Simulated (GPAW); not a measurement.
# EuSi3Rh: which magnetic order is lowest, part 2 of 2

A self-consistent run ends on one state, which hangs on the start. Several orders of EuSi3Rh are started in GPAW and their energies compared.

GPAW 26.7.0; PBE with U = 6 eV on Eu f; plane waves with GPAW's PAW setups, scalar-relativistic.

So far. Step 2 (Run 1 (ferro +)): After 14 cycles the largest moment stands at 6.71 μB.

**3. Start 2: antiferro q=(0,0,1/2) +-**

Reversing part of the moments tests the sign of the couplings between them.

The cell is doubled to 10 atoms to hold this order. Its mesh is chosen so that both cells sample the same points.

order2.py

```python
import json
import numpy as np
from ase import Atoms
from ase.parallel import paropen, parprint
from gpaw import GPAW

atoms = Atoms(['Eu', 'Eu', 'Si', 'Si', 'Si', 'Si', 'Si', 'Si', 'Rh', 'Rh'],
    cell=[[-2.10541279, 2.10541279, 4.94247854],
         [2.10541279, -2.10541279, 4.94247854],
         [4.21082558, 4.21082558, -9.88495708]],
    scaled_positions=[[0.00259522, 0.00259522, 0.0],
         [0.00259522, 0.00259522, 0.5],
         [0.41406473, 0.41406473, 0.0],
         [0.41406473, 0.41406473, 0.5],
         [0.26334815, 0.76334815, 0.25],
         [0.26334815, 0.76334815, 0.75],
         [0.76334815, 0.26334815, 0.25],
         [0.76334815, 0.26334815, 0.75],
         [0.65464475, 0.65464475, 0.0],
         [0.65464475, 0.65464475, 0.5]],
    pbc=True,
    magmoms=[7.0, -7.0, 0.0, 0.0, 0.0, 0.0, 0.0, 0.0, 0.0, 0.0])
atoms.calc = GPAW(mode={'name': 'pw', 'ecut': 700},
    xc='PBE',
    kpts={'size': (10, 10, 5), 'gamma': True},
    occupations={'name': 'fermi-dirac', 'width': 0.05},
    convergence={'density': 1e-05, 'energy': 1e-05},
    maxiter=200,
    setups={'Eu': ':f,6.0'},
    symmetry={'tolerance': 1e-4},
    txt='order2.txt')
e = atoms.get_potential_energy(force_consistent=True)
res = {'free_energy': e, 'energy_sigma0': atoms.get_potential_energy(), 'fermi_energy': atoms.calc.get_fermi_level()}
res['moments'] = atoms.get_magnetic_moments().tolist()
res['total'] = atoms.get_magnetic_moment()
parprint('site moments (muB):', np.round(res['moments'], 3))
parprint(f"total moment: {res['total']:.3f} muB")
parprint(f'free energy: {e:.6f} eV')
atoms.calc.write('order2.gpw')
with paropen('results.json', 'w') as f:
    json.dump(res, f)
```

Launch:

```
> OMP_NUM_THREADS=1 mpirun -n 4 gpaw python order2.py > order2.log
```

The program printed:

```text
site moments (muB): [ 6.716e+00 -6.716e+00  2.000e-03 -2.000e-03  0.000e+00 -0.000e+00
  0.000e+00 -0.000e+00 -1.000e-02  1.000e-02]
total moment: -0.000 muB
free energy: -73.019575 eV

--- order2.txt ---
Input parameters:
  mode=PW(ecut=700),
  convergence={'density': 1e-05, 'energy': 1e-05},
  kpts=MonkhorstPack(size=(10, 10, 5), gamma=True),
  maxiter=200,
  occupations=Occupations(name='fermi-dirac', width=0.05),
  setups={'Eu': ':f,6.0'},
  symmetry=Symmetry(tolerance=0.0001),
  xc=XC(name='PBE')

Diagonalizing LCAO Hamiltonian
Converting LCAO to pw mode

       Rh

       Si
        Si
            Sih

       Eu    Si
               Si
                   Si

             Eu

Atoms  # Å, Bohr magnetons
|   | symbol |         x |         y |         z |    initial magnetic moments |
|---|--------|-----------|-----------|-----------|-----------------------------|
| 0 |     Eu | -0.000000 |  0.000000 |  0.025654 | ( 0.0000,  0.0000,  7.0000) |
| 1 |     Eu |  2.105413 |  2.105413 | -4.916825 | ( 0.0000,  0.0000, -7.0000) |
| 2 |     Si | -0.000000 |  0.000000 |  4.093012 | ( 0.0000,  0.0000,  0.0000) |
| 3 |     Si |  2.105413 |  2.105413 | -0.849466 | ( 0.0000,  0.0000,  0.0000) |
| 4 |     Si |  2.105413 |  0.000000 |  2.603185 | ( 0.0000,  0.0000,  0.0000) |
| 5 |     Si |  4.210826 |  2.105413 | -2.339293 | ( 0.0000,  0.0000,  0.0000) |
| 6 |     Si |  0.000000 |  2.105413 |  2.603185 | ( 0.0000,  0.0000,  0.0000) |
| 7 |     Si |  2.105413 |  4.210826 | -2.339293 | ( 0.0000,  0.0000,  0.0000) |
| 8 |     Rh |  0.000000 | -0.000000 |  6.471135 | ( 0.0000,  0.0000,  0.0000) |
| 9 |     Rh |  2.105413 |  2.105413 |  1.528657 | ( 0.0000,  0.0000,  0.0000) |

Unit cell  # Å
| periodic |         x |         y |         z |   lengths |     angles |
|----------|-----------|-----------|-----------|-----------|------------|
|      yes | -2.105413 |  2.105413 |  4.942479 |  5.770062 | 137.198913 |
|      yes |  2.105413 | -2.105413 |  4.942479 |  5.770062 | 137.198913 |
|      yes |  4.210826 |  4.210826 | -9.884957 | 11.540125 |  62.132143 |

Number of symmetries: 2

BZ-sampling:
  Number of BZ points: 500
  Number of IBZ points: 141

  Monkhorst-Pack size: [10, 10, 5]
  Monkhorst-Pack shift: [0.05, 0.05, 0.0]

Plane wave coefficients: 7413
Cutoff: 700.0 eV

Spin-components: 2 (collinear spins)
Bands:           57
Projectors:      58
Spin-degeneracy: 1
Datatype:        complex128

Parallelization:
  kpt:    4
  domain: 1
  band:   1

Density:
  Valence electrons: 88.0
  Components: 2
  Grid points: [36 36 72]
  Charge: 0.0  # |e|

Potential:
  Grid points: [36 36 72]

[... setups left out ...]
Reference energy: -897748.982725  # eV

eigensolver:
  PPCG
  Converge bands: occupied
  niter=2

density mixing:
  MSR1-Mixer
  Pratt-step length: 0.05
  Maximum mixing coefficient: 0.75
  Old densities: 10
  SVD Regularization: 0.005
  Good broyden scale: 1.0
  Trust region scale: 1.0
  Backstep threshold: 4.0
  History deletion threshold: 6.0
  Fourier metric: weight=20.0, sigma=0.015

occupation numbers:
  Fermi-Dirac:
    width: 0.0500  # eV

poisson solver:
  ecut: 5600.0  # eV

xc functional:
  name: PBE with 2 nearest neighbor stencil

convergence criteria:
- Maximum integral of absolute [dens]ity change: 1e-05 electrons / valence electron
- Maximum [total energy] change in last 3 cyles: 1e-05 eV / valence electron
- Maximum integral of absolute [eigenst]ate change: 4e-08 eV^2 / valence electron
maximum number of iterations: 200

SCF iterations
|iter     |      energy | eigst |  dens |  magmom |
|---------|-------------|-------|-------|---------|
|iter:   1|       0s |  -74.268468 | +1.15 |       |  +0.0000|
|iter:   2|      91s |  -73.971942 | -0.13 | -1.14 |  -0.0000|
|iter:   3|     182s |  -73.096379 | -0.58 | -1.21 |  +0.0000|
|iter:   4|     278s |  -73.043377 | -1.21 | -1.50 |  -0.0000|
|iter:   5|     370s |  -72.999450 | -1.50 | -1.73 |  +0.0000|
|iter:   6|     461s |  -73.004912 | -2.24 | -2.20 |  -0.0000|
|iter:   7|     553s |  -73.003963 | -2.74 | -2.46 |  +0.0000|
|iter:   8|     646s |  -73.004299 | -3.33 | -2.87 |  -0.0000|
|iter:   9|     738s |  -73.004379c| -3.95 | -3.37 |  +0.0000|
|iter:  10|     829s |  -73.004401c| -4.33 | -3.72 |  -0.0000|
|iter:  11|     920s |  -73.004408c| -4.82 | -4.11 |  +0.0000|
|iter:  12|    1010s |  -73.004410c| -5.26 | -4.53 |  -0.0000|
|iter:  13|    1101s |  -73.004411c| -5.75 | -4.89 |  +0.0000|
|iter:  14|    1192s |  -73.004411c| -6.23 | -5.49c|  -0.0000|
|iter:  15|    1277s |  -73.004411c| -6.73 | -5.81c|  +0.0000|
|iter:  16|    1334s |  -73.004411c| -7.72c| -6.00c|  -0.0000|

Converged in 16 steps
Energy contributions relative to reference atoms: (reference = -897748.982725)

Energy contributions:
  Kinetic:          96.361411
  Coulomb:         -82.434733
  Zero:             -0.758523
  External:          0.000000
  Xc:              -86.157402
  Entropy:          -0.030328
  Spinorbit:         0.000000
  ----------------------------
  Free energy:     -73.019575
  Extrapolated:    -73.004411

dipole moment: (-45.088718, -45.088718, 1.666869)  # |e|*Ang

Total magnetic moment: (0.000000, 0.000000, -0.000000)

Local magnetic moments
|        x |        y |         z |
|----------|----------|-----------|
| 0.000000 | 0.000000 |  6.715778 |  # Eu   0
| 0.000000 | 0.000000 | -6.715778 |  # Eu   1
| 0.000000 | 0.000000 |  0.001915 |  # Si   2
| 0.000000 | 0.000000 | -0.001915 |  # Si   3
| 0.000000 | 0.000000 |  0.000000 |  # Si   4
| 0.000000 | 0.000000 | -0.000000 |  # Si   5
| 0.000000 | 0.000000 |  0.000000 |  # Si   6
| 0.000000 | 0.000000 | -0.000000 |  # Si   7
| 0.000000 | 0.000000 | -0.009896 |  # Rh   8
| 0.000000 | 0.000000 |  0.009896 |  # Rh   9

Fermi level: 9.235
Eigenvalues  # (at kpt = [0.000, 0.000, 0.000])
| band index |      eig [eV] | occ [0-1] |      eig [eV] | occ [0-1] |
|------------|---------------|-----------|---------------|-----------|
|          0 |       -37.247 |     1.000 |       -37.247 |     1.000 |
|        ... |               |           |               |           |
|         36 |         7.891 |     1.000 |         7.891 |     1.000 |
|         37 |         8.166 |     1.000 |         8.166 |     1.000 |
|         38 |         8.179 |     1.000 |         8.179 |     1.000 |
|         39 |         8.210 |     1.000 |         8.210 |     1.000 |
|         40 |         8.222 |     1.000 |         8.222 |     1.000 |
|         41 |         8.257 |     1.000 |         8.257 |     1.000 |
|         42 |         8.304 |     1.000 |         8.304 |     1.000 |
|         43 |         8.345 |     1.000 |         8.345 |     1.000 |
|         44 |        10.252 |     0.000 |        10.252 |     0.000 |
|         45 |        10.254 |     0.000 |        10.254 |     0.000 |
|         46 |        10.519 |     0.000 |        10.519 |     0.000 |
|         47 |        11.542 |     0.000 |        11.542 |     0.000 |
|         48 |        12.086 |     0.000 |        12.086 |     0.000 |
|         49 |        13.231 |     0.000 |        13.231 |     0.000 |
|         50 |        13.347 |     0.000 |        13.347 |     0.000 |
|         51 |        13.781 |     0.000 |        13.781 |     0.000 |
|        ... |               |           |               |           |
|         56 |        14.884 |     0.000 |        14.884 |     0.000 |

No gap
No difference between direct/indirect transitions
```

Run time: 25 min. Hardware: 4 MPI ranks of Arm Neoverse V1, shared host; peak memory 4 GiB.

Spin moment in the augmentation sphere by atom:

| atom | spin moment in the augmentation sphere (μB) |
| --- | --- |
| Eu1 | 6.72 |
| Eu2 | -6.72 |
| Si3 | 0.00 |
| Si4 | 0.00 |
| Si5 | 0.00 |
| Si6 | 0.00 |
| Si7 | 0.00 |
| Si8 | 0.00 |
| Rh9 | -0.01 |
| Rh10 | 0.01 |

This step gave:

```yaml
magnetization: 0 μB
final_state: antiferromagnetic
```

It lies 1.40 meV a seeded atom under the first start, and its largest moment is 6.72 μB against 6.71 μB.

**4. Start 3: no spin polarisation**

This run holds no moments, which gives a state to set the others against.

nospin.py

```python
import json
import numpy as np
from ase import Atoms
from ase.parallel import paropen, parprint
from gpaw import GPAW

atoms = Atoms(['Eu', 'Si', 'Si', 'Si', 'Rh'],
    cell=[[-2.10541279, 2.10541279, 4.94247854],
         [2.10541279, -2.10541279, 4.94247854],
         [2.10541279, 2.10541279, -4.94247854]],
    scaled_positions=[[0.00259522, 0.00259522, 0.0],
         [0.41406473, 0.41406473, 0.0],
         [0.26334815, 0.76334815, 0.5],
         [0.76334815, 0.26334815, 0.5],
         [0.65464475, 0.65464475, 0.0]],
    pbc=True)
atoms.calc = GPAW(mode={'name': 'pw', 'ecut': 700},
    xc='PBE',
    kpts={'size': (10, 10, 10), 'gamma': True},
    occupations={'name': 'fermi-dirac', 'width': 0.05},
    convergence={'density': 1e-05, 'energy': 1e-05},
    maxiter=200,
    setups={'Eu': ':f,6.0'},
    symmetry={'tolerance': 1e-4},
    txt='nospin.txt')
e = atoms.get_potential_energy(force_consistent=True)
res = {'free_energy': e, 'energy_sigma0': atoms.get_potential_energy(), 'fermi_energy': atoms.calc.get_fermi_level()}
parprint(f'free energy: {e:.6f} eV')
atoms.calc.write('nospin.gpw')
with paropen('results.json', 'w') as f:
    json.dump(res, f)
```

Launch:

```
> OMP_NUM_THREADS=1 mpirun -n 4 gpaw python nospin.py > nospin.log
```

The program printed:

```text
free energy: -26.566162 eV

--- nospin.txt ---
Input parameters:
  mode=PW(ecut=700),
  convergence={'density': 1e-05, 'energy': 1e-05},
  kpts=MonkhorstPack(size=(10, 10, 10), gamma=True),
  maxiter=200,
  occupations=Occupations(name='fermi-dirac', width=0.05),
  setups={'Eu': ':f,6.0'},
  symmetry=Symmetry(tolerance=0.0001),
  xc=XC(name='PBE')

Diagonalizing LCAO Hamiltonian
Converting LCAO to pw mode

       Rh

[...]
|        ... |               |           |
|         13 |         5.670 |     2.000 |
|         14 |         5.670 |     2.000 |
|         15 |         5.890 |     2.000 |
|         16 |         6.702 |     2.000 |
[...]
|         26 |        10.839 |     0.000 |
|         27 |        10.839 |     0.000 |
|         28 |        11.448 |     0.000 |
|        ... |               |           |
|         30 |        13.870 |     0.000 |

No gap
No difference between direct/indirect transitions


[key lines of the parts left out:]
Free energy:     -26.566162
Converged in 22 steps
dipole moment: (-22.976702, -22.976702, -0.195044)  # |e|*Ang
Fermi level: 9.799
```

It took 3.2 min on 4 MPI ranks; peak memory 1.3 GiB; 13 min of CPU time.

Read from the output:

* final state: non-magnetic (no spin polarisation)

It lies 9942 meV a seeded atom over the first start.

**5. The states side by side**

These are free energies at a smearing of 0.05 eV, so its entropy term is in the differences. They are divided by the number of seeded atoms, so that cells of unlike size compare. Wavevectors q in the names are fractions of the reciprocal vectors of the first run's cell.

Orders:

```
                   start        final state  typed order kept  energy over the lowest (meV a seeded atom)  largest site moment (μB)  net moment (μB a primitive cell)  mesh matched  CPU time (s)
                 ferro +      ferromagnetic               yes                                         1.4                     6.711                             6.917           yes          1062
antiferro q=(0,0,1/2) +-  antiferromagnetic               yes                                           0                     6.716                                 0           yes          5882
    no spin polarisation       non-magnetic                 -                                        9944                         0                                 0           yes         777.1
```

**6. Results**

```yaml
lowest_state_found: antiferromagnetic (typed antiferro q=(0,0,1/2) +-)
largest_site_moment: 6.72 μB
next_state: ferromagnetic, 1.40 meV a seeded atom higher
run_without_spin_seeds_over_the_lowest: 9944 meV a seeded atom
```

**Reading.** The lowest state found is antiferromagnetic, reached from the start antiferro q=(0,0,1/2) +-, with moments up to 6.72 μB. The two lowest states lie so close that the mesh, the functional or spin–orbit coupling could swap them. Under a U a spinless open shell is left with part-filled orbitals, which the U penalises, so its energy is no clean measure of what the moments gain. Only 3 starts are shown; other collinear patterns, canted and longer-period orders are not. The f shell is half filled, so the spin-only picture is fair.

[Logs and program files are shortened in this print: banners, set-up blocks, solver, clock and traceback lines can be left out without a mark of their own.]

[Logs are printed without paths, hosts, clocks, repeated set-up lines and the standing remarks that a program may print on its own settings, such as how far it seeks lower states.]

[Hosts, paths, dates, database ids (printed as entryN), source tags and the programs' standing remarks are cut or masked in the printed files.]

[Where a cell is said to come from a database of computed structures, the database is the Materials Project.]
